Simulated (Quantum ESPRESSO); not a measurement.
# AgBr (Fm-3m): a volume series of phonon spectra, part 4 of 8

Aim: how the vibrations of AgBr shift with volume, and the expansion that follows.

Experimental results on record:
- volume expansion coefficient 102.3 1e-6/K near room temperature (given in “Descriptors for thermal expansion in solids”, 2017, arXiv:1701.03966)

Quantum ESPRESSO 7.5; DFT PBE, scalar-relativistic, plane waves, GBRV ultrasoft pseudopotentials.

So far. Step 3 (Relaxation): After the last step pw.x solved the final cell once more on a basis chosen for it, which moves the energy without moving the atoms. Step 4 (Ground state at this cell): On a basis chosen for the relaxed cell the pressure is -0.079 GPa, small enough for phonons.

The database entry behind the starting cell differs from later determinations by our own check (about 0.6 % short of the room-temperature cell), so it need not match the best structure at ambient conditions.

## 5. Born charges and dielectric tensor

In a polar crystal the Born charges and ε∞ give the long-range dipole term that a finite supercell misses.

Input file ph.in:

```
phonons
 &inputph
    prefix='x',
    outdir='./tmp',
    fildyn='x.dyn',
    tr2_ph=1.0d-18,
    epsil=.true.,
 /
0.000000000 0.000000000 0.000000000
```

Input file scf.in:

```
 &control
    calculation='scf',
    prefix='x',
    outdir='./tmp',
    pseudo_dir='./pseudo',
    tprnfor=.true.,
    tstress=.true.,
 /
 &system
    ibrav=0,
    nat=2,
    ntyp=2,
    ecutwfc=40.0,
    ecutrho=240.0,
    occupations='fixed',
    nbnd=15,
 /
 &electrons
    conv_thr=1.0d-12,
    mixing_beta=0.7,
    electron_maxstep=100,
 /
ATOMIC_SPECIES
 Ag    107.8682  Ag.upf
 Br     79.9040  Br.upf
CELL_PARAMETERS angstrom
     0.000000000    2.908546143    2.908546143
     2.908546143    0.000000000    2.908546143
     2.908546143    2.908546143    0.000000000
ATOMIC_POSITIONS crystal
 Ag     0.000000000   0.000000000   0.000000000
 Br     0.500000000   0.500000000   0.500000000
K_POINTS automatic
 8 8 8 0 0 0
```

The run is started by

```bash
OMP_NUM_THREADS=1 mpirun -n 4 ph.x -nk 4 -in ph.in > ph.out
```

The program printed:

```text
[banner, memory and clock lines left out]
Program PHONON v.7.5

     ./tmp/x.save/

     IMPORTANT: XC functional enforced from input :
     Exchange-correlation= PBE
                           (   1   4   3   4   0   0   0)
     Any further DFT definition will be discarded
     Please, verify this is what you really want

     G-vector sticks info

     Check: negative core charge=   -0.000001
     Reading collected, re-writing distributed wavefunctions in ./tmp/

     Number and degeneracy of irreps per q-point
       N         xq(1)         xq(2)         xq(3)   N irreps
       1   0.000000000   0.000000000   0.000000000       2
        3   3

     Calculation of q =    0.0000000   0.0000000   0.0000000

     phonons

     bravais-lattice index     =            0
     lattice parameter (alat)  =       7.7730  a.u.
     unit-cell volume          =     332.0890 (a.u.)^3
     number of atoms/cell      =            2
     number of atomic types    =            2
     kinetic-energy cut-off    =      40.0000  Ry
     charge density cut-off    =     240.0000  Ry
     convergence threshold     =      1.0E-18
     beta                      =       0.7000
     number of iterations used =            4
     Exchange-correlation= PBE
                           (   1   4   3   4   0   0   0)

     celldm(1)=    7.77302  celldm(2)=    0.00000  celldm(3)=    0.00000
     celldm(4)=    0.00000  celldm(5)=    0.00000  celldm(6)=    0.00000

     crystal axes: (cart. coord. in units of alat)
               a(1) = (  0.0000  0.7071  0.7071 )
               a(2) = (  0.7071  0.0000  0.7071 )
               a(3) = (  0.7071  0.7071  0.0000 )

     reciprocal axes: (cart. coord. in units 2 pi/alat)
               b(1) = ( -0.7071  0.7071  0.7071 )
               b(2) = (  0.7071 -0.7071  0.7071 )
               b(3) = (  0.7071  0.7071 -0.7071 )

     Atoms inside the unit cell:

     Cartesian axes

     site n.  atom      mass           positions (alat units)
        1  Ag    107.8682   tau(    1) = (    0.00000    0.00000    0.00000  )
        2  Br     79.9040   tau(    2) = (    0.70711    0.70711    0.70711  )

     Computing dynamical matrix for
                    q = (   0.0000000   0.0000000   0.0000000 )

     49 Sym.Ops. (with q -> -q+G )

     G cutoff =  367.3086  (  20827 G-vectors)     FFT grid: ( 40, 40, 40)
     G cutoff =  244.8724  (  11311 G-vectors)  smooth grid: ( 32, 32, 32)
     number of k points=    29
                       cart. coord. in units 2pi/alat
        k(    1) = (   0.0000000   0.0000000   0.0000000), wk =   0.0039062
        k(    2) = (   0.0883883   0.0883883  -0.0883883), wk =   0.0312500
        k(    3) = (   0.1767767   0.1767767  -0.1767767), wk =   0.0312500
        k(    4) = (   0.2651650   0.2651650  -0.2651650), wk =   0.0312500
        k(    5) = (  -0.3535534  -0.3535534   0.3535534), wk =   0.0156250
        k(    6) = (   0.1767767   0.0000000   0.0000000), wk =   0.0234375
        k(    7) = (   0.2651650   0.0883883  -0.0883883), wk =   0.0937500
        k(    8) = (   0.3535534   0.1767767  -0.1767767), wk =   0.0937500
        k(    9) = (  -0.2651650  -0.4419417   0.4419417), wk =   0.0937500
        k(   10) = (  -0.1767767  -0.3535534   0.3535534), wk =   0.0937500
        k(   11) = (  -0.0883883  -0.2651650   0.2651650), wk =   0.0937500
        k(   12) = (   0.0000000  -0.1767767   0.1767767), wk =   0.0468750
        k(   13) = (   0.3535534   0.0000000   0.0000000), wk =   0.0234375
        k(   14) = (   0.4419417   0.0883883  -0.0883883), wk =   0.0937500
        k(   15) = (  -0.1767767  -0.5303301   0.5303301), wk =   0.0937500
        k(   16) = (  -0.0883883  -0.4419417   0.4419417), wk =   0.0937500
[...]
k(   22) = (   0.3535534   0.1767767   0.0000000), wk =   0.0937500
        k(   23) = (  -0.2651650  -0.4419417   0.6187184), wk =   0.1875000
        k(   24) = (  -0.1767767  -0.3535534   0.5303301), wk =   0.0937500
        k(   25) = (  -0.1767767  -0.5303301   0.7071068), wk =   0.0937500
        k(   26) = (  -0.0883883  -0.4419417   0.6187184), wk =   0.1875000
        k(   27) = (   0.0000000  -0.3535534   0.5303301), wk =   0.0937500
        k(   28) = (  -0.7071068   0.1767767  -0.0000000), wk =   0.0468750
        k(   29) = (  -0.7071068   0.3535534   0.0000000), wk =   0.0234375

     PseudoPot. # 1 for Ag read from file:
     ./pseudo/Ag.upf
     Pseudo is Ultrasoft + core correction, Zval = 19.0
     Using radial grid of  887 points,  6 beta functions with:
                l(1) =   0
                l(2) =   0
                l(3) =   1
                l(4) =   1
                l(5) =   2
                l(6) =   2
     Q(r) pseudized with  6 coefficients,  rinner =    1.300   1.300   1.300
                                                       1.300   1.300

     PseudoPot. # 2 for Br read from file:
     ./pseudo/Br.upf
     Pseudo is Ultrasoft + core correction, Zval =  7.0
     Using radial grid of  879 points,  6 beta functions with:
                l(1) =   0
                l(2) =   0
                l(3) =   1
                l(4) =   1
                l(5) =   2
                l(6) =   2
     Q(r) pseudized with  8 coefficients,  rinner =    1.100   1.100   1.100
                                                       1.100   1.100

     Mode symmetry, O_h (m-3m)  point group:

     Electric field:
     Dielectric constant
     Born effective charges as d Force / d E

     Atomic displacements:
     There are    2 irreducible representations

     Representation     1      3 modes -  To be done

     Representation     2      3 modes -  To be done

     Alpha used in Ewald sum =   2.3000

     Electric Fields Calculation

      thresh= 1.000E-02 alpha_mix =  0.700 |ddv_scf|^2 =  1.069E-07

      thresh= 3.269E-05 alpha_mix =  0.700 |ddv_scf|^2 =  9.473E-09

      thresh= 9.733E-06 alpha_mix =  0.700 |ddv_scf|^2 =  4.821E-10

      thresh= 2.196E-06 alpha_mix =  0.700 |ddv_scf|^2 =  3.230E-11

      thresh= 5.683E-07 alpha_mix =  0.700 |ddv_scf|^2 =  1.861E-13

      thresh= 4.314E-08 alpha_mix =  0.700 |ddv_scf|^2 =  2.327E-15

      thresh= 4.823E-09 alpha_mix =  0.700 |ddv_scf|^2 =  8.274E-17

      thresh= 9.096E-10 alpha_mix =  0.700 |ddv_scf|^2 =  2.024E-18

      thresh= 1.423E-10 alpha_mix =  0.700 |ddv_scf|^2 =  1.351E-20

     End of electric fields calculation

          Dielectric constant in cartesian axis

          (       5.956756022       0.000000000       0.000000000 )
          (       0.000000000       5.956756022      -0.000000000 )
          (      -0.000000000      -0.000000000       5.956756022 )

          Effective charges (d Force / dE) in cartesian axis without acoustic sum rule applied (asr)

           atom    1  Ag    Mean Z*:        1.53319
      Ex  (        1.53319       -0.00000       -0.00000 )
      Ey  (        0.00000        1.53319       -0.00000 )
      Ez  (       -0.00000       -0.00000        1.53319 )
           atom    2  Br    Mean Z*:       -1.53984
      Ex  (       -1.53984        0.00000        0.00000 )
      Ey  (        0.00000       -1.53984       -0.00000 )
      Ez  (        0.00000        0.00000       -1.53984 )

          Effective charges Sum: Mean:       -0.00666
             -0.00666        0.00000        0.00000
              0.00000       -0.00666       -0.00000
             -0.00000       -0.00000       -0.00666

          Effective charges (d Force / dE) in cartesian axis with asr applied:
           atom    1  Ag    Mean Z*:        1.53651
      E*x (        1.53651       -0.00000       -0.00000 )
      E*y (       -0.00000        1.53651       -0.00000 )
      E*z (       -0.00000       -0.00000        1.53651 )
           atom    2  Br    Mean Z*:       -1.53651
      E*x (       -1.53651        0.00000        0.00000 )
      E*y (        0.00000       -1.53651        0.00000 )
      E*z (        0.00000        0.00000       -1.53651 )

     Representation #   1 modes #   1   2   3

     Self-consistent Calculation

      thresh= 1.000E-02 alpha_mix =  0.700 |ddv_scf|^2 =  1.616E-07

      thresh= 4.020E-05 alpha_mix =  0.700 |ddv_scf|^2 =  1.510E-08

      thresh= 1.229E-05 alpha_mix =  0.700 |ddv_scf|^2 =  4.870E-10

      thresh= 2.207E-06 alpha_mix =  0.700 |ddv_scf|^2 =  1.600E-12

      thresh= 1.265E-07 alpha_mix =  0.700 |ddv_scf|^2 =  1.180E-13

      thresh= 3.435E-08 alpha_mix =  0.700 |ddv_scf|^2 =  3.607E-16

      thresh= 1.899E-09 alpha_mix =  0.700 |ddv_scf|^2 =  3.207E-17

      thresh= 5.663E-10 alpha_mix =  0.700 |ddv_scf|^2 =  1.186E-19

     End of self-consistent calculation

     Convergence has been achieved

     Representation #   2 modes #   4   5   6

     Self-consistent Calculation

      thresh= 1.000E-02 alpha_mix =  0.700 |ddv_scf|^2 =  6.442E-06

      thresh= 2.538E-04 alpha_mix =  0.700 |ddv_scf|^2 =  4.985E-07

      thresh= 7.060E-05 alpha_mix =  0.700 |ddv_scf|^2 =  2.430E-09

      thresh= 4.930E-06 alpha_mix =  0.700 |ddv_scf|^2 =  3.886E-11

      thresh= 6.234E-07 alpha_mix =  0.700 |ddv_scf|^2 =  5.648E-13

      thresh= 7.516E-08 alpha_mix =  0.700 |ddv_scf|^2 =  6.446E-15

      thresh= 8.029E-09 alpha_mix =  0.700 |ddv_scf|^2 =  2.634E-16

      thresh= 1.623E-09 alpha_mix =  0.700 |ddv_scf|^2 =  3.621E-18

      thresh= 1.903E-10 alpha_mix =  0.700 |ddv_scf|^2 =  1.030E-20

     End of self-consistent calculation

     Convergence has been achieved

     Number of q in the star =    1
     List of q in the star:
          1   0.000000000   0.000000000   0.000000000

          Dielectric constant in cartesian axis

          (       5.956756022       0.000000000       0.000000000 )
          (       0.000000000       5.956756022      -0.000000000 )
          (      -0.000000000      -0.000000000       5.956756022 )

          Effective charges (d Force / dE) in cartesian axis without acoustic sum rule applied (asr)

           atom    1  Ag    Mean Z*:        1.53319
      Ex  (        1.53319       -0.00000       -0.00000 )
      Ey  (        0.00000        1.53319       -0.00000 )
      Ez  (       -0.00000       -0.00000        1.53319 )
           atom    2  Br    Mean Z*:       -1.53984
      Ex  (       -1.53984        0.00000        0.00000 )
      Ey  (        0.00000       -1.53984       -0.00000 )
      Ez  (        0.00000        0.00000       -1.53984 )

          Effective charges Sum: Mean:       -0.00666
             -0.00666        0.00000        0.00000
              0.00000       -0.00666       -0.00000
             -0.00000       -0.00000       -0.00666

          Effective charges (d Force / dE) in cartesian axis with asr applied:
           atom    1  Ag    Mean Z*:        1.53651
      E*x (        1.53651       -0.00000       -0.00000 )
      E*y (       -0.00000        1.53651       -0.00000 )
      E*z (       -0.00000       -0.00000        1.53651 )
           atom    2  Br    Mean Z*:       -1.53651
      E*x (       -1.53651        0.00000        0.00000 )
      E*y (        0.00000       -1.53651        0.00000 )
      E*z (        0.00000        0.00000       -1.53651 )

     Diagonalizing the dynamical matrix

     q = (    0.000000000   0.000000000   0.000000000 )

 **************************************************************************
     freq (    1) =       0.138417 [THz] =       4.617079 [cm-1]
     freq (    2) =       0.138417 [THz] =       4.617079 [cm-1]
     freq (    3) =       0.138417 [THz] =       4.617079 [cm-1]
     freq (    4) =       2.196994 [THz] =      73.283829 [cm-1]
     freq (    5) =       2.196994 [THz] =      73.283829 [cm-1]
     freq (    6) =       2.196994 [THz] =      73.283829 [cm-1]
 **************************************************************************

     Mode symmetry, O_h (m-3m)  point group:

     freq (   1-   3) =          4.6  [cm-1]   --> T_1u G_15  G_4- I
     freq (   4-   6) =         73.3  [cm-1]   --> T_1u G_15  G_4- I
```

Wall time 54 s (4 MPI ranks of Intel Xeon 6975P-C (Granite Rapids), shared host).

This step gave:

| Quantity | Value |
| --- | --- |
| Γ frequencies | 4.62, 4.62, 4.62, 73.28, 73.28, 73.28 cm⁻¹ (negative: imaginary) |
| Γ symmetry | T_1u G_15 G_4- I, T_1u G_15 G_4- I, T_1u G_15 G_4- I, T_1u G_15 G_4- I, T_1u G_15 G_4- I, T_1u G_15 G_4- I |

ε∞:

```
5.96 0.00 0.00
0.00 5.96 0.00
0.00 0.00 5.96
```

Born charge (rows field, columns displacement), before the sum rule (e), principal values of the symmetric part by kind of site:

| atom | atoms with these values | low | middle | high | mean |
| --- | --- | --- | --- | --- | --- |
| Ag1 | 1 | 1.53 | 1.53 | 1.53 | 1.53 |
| Br2 | 1 | -1.54 | -1.54 | -1.54 | -1.54 |

In full for Br2:

```
-1.54  0.00  0.00
 0.00 -1.54  0.00
 0.00  0.00 -1.54
```

The Born charges sum to zero within 0.0067 e; the rest is removed before use. Acoustic frequencies in this log differ from zero by the error of the sum rule, which ph.x does not impose.

(Part 4 of 8 ends here.)

[Logs are printed without paths, hosts, clocks, repeated set-up lines and the standing remarks that a program may print on its own settings, such as how far it seeks lower states.]

[Hosts, paths, dates, database ids (printed as entryN), source tags and the programs' standing remarks are cut or masked in the printed files.]

[A step with changed settings may run another functional than the one named; its input shows which.]

[Pressures of single members of a volume series are the stress at the run's cutoff; with an incomplete basis they can lie off −dE/dV of the same runs, and they are not shown converged.]
